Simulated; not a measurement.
# SiC (F-43m): Si_C, q = −2, part 2 of 2

Aim: the structure, spin and electronic states of Si_C in SiC (F-43m) with charge −2. The model is a cell of 54 host atoms with 1 C taken out and 1 Si put in.

Plane-wave PAW DFT, r2SCAN; relaxation and single points of a defect supercell at fixed charge in a uniform background.

So far: Starting point; Geometry, r2SCAN.

### 3. Levels and charges at this geometry

Level of this step: plane-wave PAW DFT, r2SCAN; single point of a charged defect supercell on the structure relaxed with r2SCAN; PAW set soft_1.

This run also reports how far each state near the gap is spread, and the spin density at the nuclei.

qm2_M2.point/input.yaml

```yaml
crystal:
  checkpoint: "../qm2_M2.relax.run"
  host: checkpoint
total_charge: -2
basis:
  ecutwfc: 500
  xc_grid: 2
hamiltonian:
  xc: r2scan
  pseudopotentials: { kind: paw, paw: { folder: soft_1 } }
kpoints:
  mp_grid: { grid: [2, 2, 2], shift: [0.5, 0.5, 0.5] }
magnetization:
  spin_polarized: true
  initial_magnetization: 2
  spin_locking: { lock_magnetization: hard }
scf:
  occupations: { method: fixed }
  max_iter: 100
output:
  forces: true
  eigenvalues: true
  charged_corrections:
    epsilon: 7.06
    static_epsilon: 10.43
    defect_position: [0.416667, 0.416667, 0.416667]
  eigenstates: { localisation: true }
  populations: true
  efg: {}
  band_densities: [{ bands: [v1, v1] }, { bands: [c1, c1] }]
  write_density: true
  write_potential: true
  volumetric_format: npy
checkpoint:
  read: "../qm2_M2.relax.run"
  write: "../qm2_M2.point.run"
  compress: false
  write_wavefunctions: false
  write_every: 100000
```

Launch:

```bash
> dft run input.yaml --threads 4 --pin off --max-ram 7536MiB --backend cpu --events-out ev --progress --plain --runs-dir out
```

Numbers of over 12 decimals in the logs are rounded to 6 here.

The program printed:

```text
[...]
crystal.checkpoint: the structure is that of <dir>, a `relax` run, at its step 8: its result, under r2scan at a charge of -2 e; 54 atoms read, 0 with a starting moment; crystal.structure_sha256 for this input is
[...]
Crystal: 54 atoms, lattice volume = 558.142 Å³
Basis set: ecut = 500 eV, 14163 PW (Γ), exchange–correlation on 144×144×144 points (8 copies of the dense FFT grid, shifted against one another)
Bands: 164, of which v1, the nominal top of the filled ones, is band 109 counted from 1 (108 counted from 0)
Symmetry: 1 space group operations
[...]
k-points: 4 of 8 (time reversal used)
[...]
Stability of the state it starts from, as read at its close in the collinear treatment: not read, because the mixer in use, unlike msr1, does not test its closes by its own steps (another_mixer); its run was given moments
Starting moments: Σ|m| = 2 μB on 54 of 54 sites; this step starts from the density that it was given
[...]
SCF iter   1: F=—  HF=-24424.171015 eV  |F-HF|=—  |Δ(HF+E_count)|=         —  Δρ=9.98e-7 (↑9.98e-7 ↓9.35e-7)  dr2=2.23e-8  dr2_τ=4.78e-11  dr2_m=1.30e-11  M=2.000 μB ∫|m|=2.030 μB  β_m=1.20  ethr=3.25e-11  ⟨swp⟩=3.0  Hψ=3062  notcnv=0
[...]
SCF iter   2: F=-24424.171015 eV  HF=-24424.171015 eV  |F-HF|=6.78e-9  |Δ(HF+E_count)|=   5.64e-9  Δρ=7.98e-7 (↑7.98e-7 ↓7.49e-7)  dr2=1.43e-8  dr2_τ=3.01e-11  dr2_m=6.51e-12  M=2.000 μB ∫|m|=2.030 μB  ethr=1.02e-11  ⟨swp⟩=7.5  Hψ=6047  notcnv=0
SCF 1 converged in 2 iterations: F = -24424.171015 eV  dr2 = 1.43e-8
[...]
this state was not tested for a lower state beside it, because the mixer in use, unlike msr1, does not test its closes by its own steps (another_mixer; see scf.mixing.algorithm and scf.lower_state_search)
SCF converged after 2 iterations
Magnetization: 2.0000 μB (110.0000 up, 108.0000 down)
Absolute magnetization: 2.0315 μB (∫|ρ↑−ρ↓|, with the PAW one-centre terms)
[...]
Per-site moments (μB) at R_I (Å): [(0.009218, 0.777702), (0.00974674, 0.779387), (0.00874208, 0.760885), [... 51 left out ...]
Free energy (F): -24424.171015 eV
[...]
Internal energy: -24424.171015 eV  (E = F + TS)
E sigma→0 (E₀):  -24424.171015 eV
Fermi energy:    12.180471 (↑ 12.660701, ↓ 10.145233) eV
[...]
--- Forces (eV/Å), atoms counted from 1 ---
  atom   1  Si     0.00068458    -0.00023788     0.00141939
  atom   2  C      0.00080013    -0.00152227     0.00114162
  [... 19 atoms left out ...]
  atom  22  C     -0.00731154     0.00456416    -0.00692254
  [... 3 atoms left out ...]
  atom  26  C     -0.00369052     0.00037078     0.01107975
  atom  27  Si     0.00064574    -0.00391314    -0.00331265
  atom  28  Si     0.00455385    -0.00459806     0.00724552
  atom  29  Si     0.00223820    -0.00374924     0.00370296
  [... 2 atoms left out ...]
  atom  32  C     -0.00009951    -0.00135230     0.00214618
  atom  33  Si    -0.00618177     0.00955848    -0.01136835
  [... 6 atoms left out ...]
  atom  40  C     -0.00415153     0.00712928     0.00246914
  [... 3 atoms left out ...]
  atom  44  C     -0.00073240    -0.00385027     0.00202961
  atom  45  Si     0.00529412    -0.00468810    -0.00032279
  [... 9 atoms left out ...]
  max |Σ_I F_I| component: 2.54e-3 eV/Å
--- PAW observables at the nuclei: V_zz in 10²¹ V/m², potentials from the cell's mean, atoms counted from 1 ---
  [... 42 lines on atoms farther from the defect left out ...]
  atom  22  C  V_zz =    -0.825057   η = 0.6133   by run symmetry: allowed
            electrostatic potential = -418.899219 V   contact ρ = 865.705025 e/Å³   contact ρ_s (e/Å³): all electrons +0.272932, valence +0.261274
  [... 6 lines on atoms farther from the defect left out ...]
  atom  26  C  V_zz =    -0.835204   η = 0.6137   by run symmetry: allowed
[...]
atom  27  Si V_zz =    -2.518835   η = 0.0099   by run symmetry: allowed
[...]
atom  28  Si V_zz =    -0.160876   η = 0.9275   by run symmetry: allowed
[...]
atom  29  Si V_zz =    -2.807741   η = 0.0374   by run symmetry: allowed
[...]
atom  32  C  V_zz =    -0.857215   η = 0.4592   by run symmetry: allowed
[...]
atom  33  Si V_zz =    -2.866450   η = 0.0241   by run symmetry: allowed
[...]
atom  40  C  V_zz =    -0.876449   η = 0.4611   by run symmetry: allowed
[...]
atom  44  C  V_zz =    -0.882950   η = 0.4760   by run symmetry: allowed
[...]
atom  45  Si V_zz =    -2.791973   η = 0.0400   by run symmetry: allowed
[...]
--- Charged-cell corrections in eV (Makov–Payne, q = -2.000 e, ε = 7.060 of the electrons, 10.430 with the ions) ---
[...]
E_corr1          = +1.430985  (monopole, q²α_M/2εL)
  F Makov-Payne    = n/a  (the rows are of the electrons' constant alone; dft place-levels tells what screens the charge)
[...]
--- Band table (eV; the first three rows and the last of 8) ---
[...]
[... further k-points left out ...]
--- Löwdin populations: 54 sites ---
  site symbol       q [e]    m [muB]
     0     Si      2.9891     0.0459
     1      C      5.0054     0.0250
  [... 19 atoms left out ...]
    21      C      4.9964     0.0195
  [... 3 atoms left out ...]
    25      C      4.9984     0.0230
    26     Si      3.2139     0.0674
    27     Si      4.2323     0.0393
    28     Si      3.2101     0.0411
  [... 2 atoms left out ...]
    31      C      4.9936     0.0091
    32     Si      3.2100     0.0379
  [... 6 atoms left out ...]
    39      C      4.9942     0.0105
  [... 3 atoms left out ...]
    43      C      4.9966     0.0149
    44     Si      3.2102     0.0421
  [... 9 atoms left out ...]
  spilling = 0.011683 (of n_electrons = 218.000000)
--- Band densities, each state counted as filled ---
  window                                       electrons  max residual (eV)  cut levels
  bands: [v1, v1]                    1.000000 + 1.000000             3.1e-5           0
  bands: [c1, c1]                    1.000000 + 1.000000             2.0e-5           0
```

The job ended after 58 s (4 threads of Arm Neoverse V1, shared host; peak memory 2.7 GiB).

States next to the filling edge at the first k-point, on the run's own zero (eigenstates.tsv). The participation number counts the atoms that a state is spread over, of 54; bands count from 0.

```
spin  band  energy (eV)  occupation  participation  largest share on  share
down   102        8.698        1.00           36.1                C2   0.05
down   103        9.106        1.00           31.6               C48   0.05
down   104        9.109        1.00           31.6               C14   0.05
down   105        9.676        1.00            9.9              Si28   0.23
down   106       10.133        1.00           10.8              Si28   0.21
down   107       10.145        1.00           10.7              Si28   0.21
down   108       12.233        0.00           48.3              Si27   0.04
down   109       12.338        0.00           49.7               Si7   0.03
down   110       12.340        0.00           49.8              Si19   0.03
down   111       13.049        0.00           47.7              Si27   0.04
down   112       13.076        0.00           49.2              Si28   0.04
  up   104        9.080        1.00           31.6               C48   0.05
  up   105        9.611        1.00           10.2              Si28   0.23
  up   106       10.097        1.00           11.0              Si28   0.21
  up   107       10.101        1.00           10.9              Si28   0.21
  up   108       11.870        1.00           43.6              Si27   0.06
  up   109       12.140        1.00           49.2               Si7   0.04
  up   110       12.183        0.00           49.5              Si19   0.03
  up   111       12.780        0.00           44.2              Si27   0.04
  up   112       12.920        0.00           48.2              Si28   0.04
  up   113       12.950        0.00           48.8              Si28   0.04
  up   114       13.251        0.00           42.5              Si27   0.04
```

Under r2SCAN at the first k-point of a 2×2×2 shifted mesh, the highest filled state is spin up, spread over 49 of 54 atoms, and the lowest empty one, 0.04 eV above it, is spin up, spread over 50 of 54 atoms.

Löwdin populations of the atoms near the centre, and their excess over far atoms of the same element, which can also hold differences between inequivalent host sites (the log counts sites from 0):

```
atom  distance from the centre (Å)  electrons  excess
Si28                          0.02      4.232   1.251
Si33                          2.12      3.210   0.229
Si45                          2.12      3.210   0.229
Si29                          2.13      3.210   0.229
Si27                          2.16      3.214   0.233
 C40                          3.13      4.994  -0.001
 C44                          3.13      4.997   0.001
 C32                          3.13      4.994  -0.002
```

The atoms' spheres hold 0.41 of the 2 μB, none over 0.02 μB.

Contact couplings A = (2/3) μ0 ge μB gN μN ρs / (2S h), for each element's most abundant magnetic isotope:

```
atom  isotope  distance from the centre (Å)  contact spin density (e/Å³)  A (MHz)
Si28     29Si                          0.02                        0.691    -45.5
  C2      13C                          5.33                        0.350     29.1
 C10      13C                          3.14                        0.318     26.5
 C26      13C                          3.13                        0.312     26.0
 C38      13C                          4.35                        0.289     24.0
  C6      13C                          4.35                        0.276     23.0
 C22      13C                          3.13                        0.273     22.7
 C46      13C                          3.13                        0.264     22.0
 C54      13C                          5.33                        0.264     22.0
 C20      13C                          5.33                        0.258     21.5
```

Spin density in the ac plane at fractional y = 0.417, through the centre, with atoms of C and Si within 0.45 Å of it.

Ten even steps from '_' (-0.11 × 1e-2 e/Å³) to '@' (1.63 × 1e-2 e/Å³), each cell a mean:
```
**==..____..--==--::....____::==**++::..______..--**
==--..____....::::::..______..::----::......____..--
......................________......____......____..
....____......__..::::..____......______........____
......____....__..--==--..____....................__
____::::..________--==::______..____..::::..__....__
____::==--........::++--____..::..____..::..____....
::__..::::....::::..::--..__..----::____....__..--==
++::..__......::::::......__..--++==::__....__..==**
++--....______..::::..........::--==::..........::++
--::..________....::....................________..::
..__________....::::::::........__________________..
..__......____..::::::::::............__....________
::--==##==..__..----::..::::......::==----::..____..
::==++@@##--....--==--::::::......::--++====::......
::::::----::::::::--==--::::::::::....::::::....::::
--..________..::::::::::::::....::::..________..::==
--....________..::............__..::..________..::--
--::....::::..__..::::____________....____........::
::::____..::..____==++::________..::::..____....__..
__::::____....____++@@++..____..__::====..____..____
__..::::____..____--##==..__........::--::____......
----..::::........::==::____..--::..____......::----
**--..__::--------::::::....::++++--..____....::++##
```
Columns run along a (9.2 Å), rows up along c (9.2 Å). Atoms in or near the plane, at fractional coordinates: C at (0.08, 0.08), C at (0.08, 0.42), C at (0.08, 0.76), C at (0.42, 0.08), Si at (0.42, 0.42), C at (0.42, 0.76), C at (0.75, 0.08), C at (0.76, 0.42), C at (0.75, 0.75).

Valence density in the ac plane at fractional y = 0.417, through the centre, with atoms of C and Si within 0.45 Å of it. It is the smooth field of the valence electrons, not physical close to the nuclei.

Ten even steps from '_' (0.1 e/Å³) to '@' (1.7 e/Å³), each cell a mean:
```
..::::::::::........::::::::::........::::::::::....
......______............______..........______......
----..________..::--::..________..----::________..::
++**==..______..--****--..______..==++==::________::
##@@%%==..____..--##@@##--..____..==%%@@++::______::
**@@@@%%==::....--##@@@@##--......==%%@@@@++::....::
==%%@@@@**--....::++%%@@%%++--....--##@@@@%%==::..::
::==++++==--::....::==++++==--....::--++**++==::....
..::::::................::::::........::::::::::....
......______....::::..________..........________....
--::..________..::--::..________..::--::________..::
++++--..______..::--::..________..--++++::________::
##@@##==..____..............____..==%%@@**::____..--
##@@@@%%--..__..::..____..::..__..--%%@@@@**::....::
++%%@@@@**::....::::..__..::::....--**@@@@%%++::..::
--==****++--::..::--::....::--::..::--++****==--....
..::::::::::......::::......::::......::::::::::....
......______............______............______....
--::..________..::::..__________..::::::..______..::
++++--..______..--++==::________..--++==::________::
**@@%%==..____..--##@@**::______..==##%%++::______::
**@@@@%%==......--##@@@@**--..__..==%%@@@@**::....::
==%%@@@@##--....--**@@@@@@++::....--##@@@@@@++::..::
::==****++--::....--++####++--::..::==++####++--....
```
Columns run along a (9.2 Å), rows up along c (9.2 Å). Atoms in or near the plane, at fractional coordinates: C at (0.08, 0.08), C at (0.08, 0.42), C at (0.08, 0.76), C at (0.42, 0.08), Si at (0.42, 0.42), C at (0.42, 0.76), C at (0.75, 0.08), C at (0.76, 0.42), C at (0.75, 0.75).

Electrostatic potential energy in the ac plane at fractional y = 0.417, through the centre, with atoms of C and Si within 0.45 Å of it. With pseudopotentials it is smooth inside the atoms' cores, unlike the true potential.

Ten even steps from '0' (-44 eV) to '9' (13 eV), each cell a mean:
```
47999974358999863468999853
57899987557999986468999975
78999999878999998788999998
77899999877899999878999999
51379999841389999732699999
50038888840048999720169999
74126866773137877861048877
67668864578668854577568744
47999986578999863468999853
57899998789999986568999975
78999999888999998778999998
77899999756799999877999999
52479999634469999832599999
50038999747647999830059999
73027888854645888862038877
67657876786446886677568754
47899865688878886468999853
57899976579999997557999975
78999998789999999878999998
87899999888999999888999999
52379999853589999843699999
60028999840058999820069999
84016877772027877861038877
68657864577557854577458744
```
Columns run along a (9.2 Å; values clipped at the 3rd and 97th percentile), rows up along c (9.2 Å). Atoms in or near the plane, at fractional coordinates: C at (0.08, 0.08), C at (0.08, 0.42), C at (0.08, 0.76), C at (0.42, 0.08), Si at (0.42, 0.42), C at (0.42, 0.76), C at (0.75, 0.08), C at (0.76, 0.42), C at (0.75, 0.75).

From the caveats of place-levels on the r2SCAN run of this state at a 2×2×2 shifted mesh, each cut to its opening words:

- charge −2 (2 μB): it parts from the run at its places by a charge that spreads by about 2.6 Å along one vector (1.3 Å or more is wide), by its potential at epsilon 7.06, taken [...]
- charge −2 (2 μB): its alignment with the host at atomic sites is doubtful: the mean over the far sites moves by +0.1260 eV from their farther parts to their nearer, more than [...]
- charge −2 (2 μB): its moments are held at its close (magnetization.spin_locking), by a field of 0.480 eV a Bohr magneton, and its energy and levels are of the state that this [...]
- charge −2 (2 μB): filled levels lie above empty ones at the fixed electron count
- charge −2 (2 μB): flagged: stability check not made

### 4. What came out

```
charge                                                                 : −2
total moment                                                           : 2.00 μB, locked in the input
energy over the lowest state of this charge, uncorrected               : 0.82 eV
energy gained in the first finished relaxation of this state as set up : 5.86 eV, from the randomly displaced start
largest displacement from the ideal sites                              : 0.28 Å
neighbours of Si28                                                     : Si 2.13, Si 2.13, Si 2.13, Si 2.14, C 3.11, C 3.12, C 3.12, C 3.13, C 3.13, C 3.13, C 3.13, C 3.13, C 3.14, C 3.15 Å
move of Si28 off its site                                              : 0.02 Å
highest filled state at the first k-point                              : spin up, spread over 49 of 54 atoms
lowest empty state at the first k-point                                : 0.04 eV above it, spin up, spread over 50 of 54 atoms
```

In words: At charge −2 the cell relaxes by 5.86 eV from its start (a figure that depends in part on that start) in its first finished relaxation; after the last one (r2SCAN) atoms stand up to 0.28 Å from the ideal sites; at the first k-point the highest filled state is spread over 49 of 54 atoms and the lowest empty one lies 0.04 eV above it. place-levels (r2SCAN) holds charge −2 at 0 μB (lowest) and 2 μB (0.81 eV over the lowest), and puts (−1/−2) at 1.75 eV (with band filling) (no change of the lowest state) above the valence top, with a gap of 1.71 eV. Another run of this charge, with another spin or start, lies 0.82 eV lower under r2SCAN at a 2×2×2 shifted mesh, so this is not the ground state. The energy fell by 5.861 eV from the randomly displaced start; against the sites as typed, Si27 ends farthest off, by 0.28 Å, once the mean shift is taken out. Under r2SCAN the spin or a carrier reads as spread out; as far as it is, those hyperfine couplings shrink as the cell grows and aren't those of a centre alone. Limits: r2SCAN makes the gap too small and tends to spread out bound carriers.

[Logs are printed without paths, hosts, clocks, repeated set-up lines and the standing remarks that a program may print on its own settings, such as how far it seeks lower states.]

[Hosts, paths, dates, database ids (printed as entryN), source tags and the programs' standing remarks are cut or masked in the printed files.]

[A defect's name tells the site on which it was built; relaxed atoms can leave that site.]

[For some hosts the program warned that the k-mesh of the response run may be too coarse for force constants and the static dielectric constant; such warnings are not shown here.]
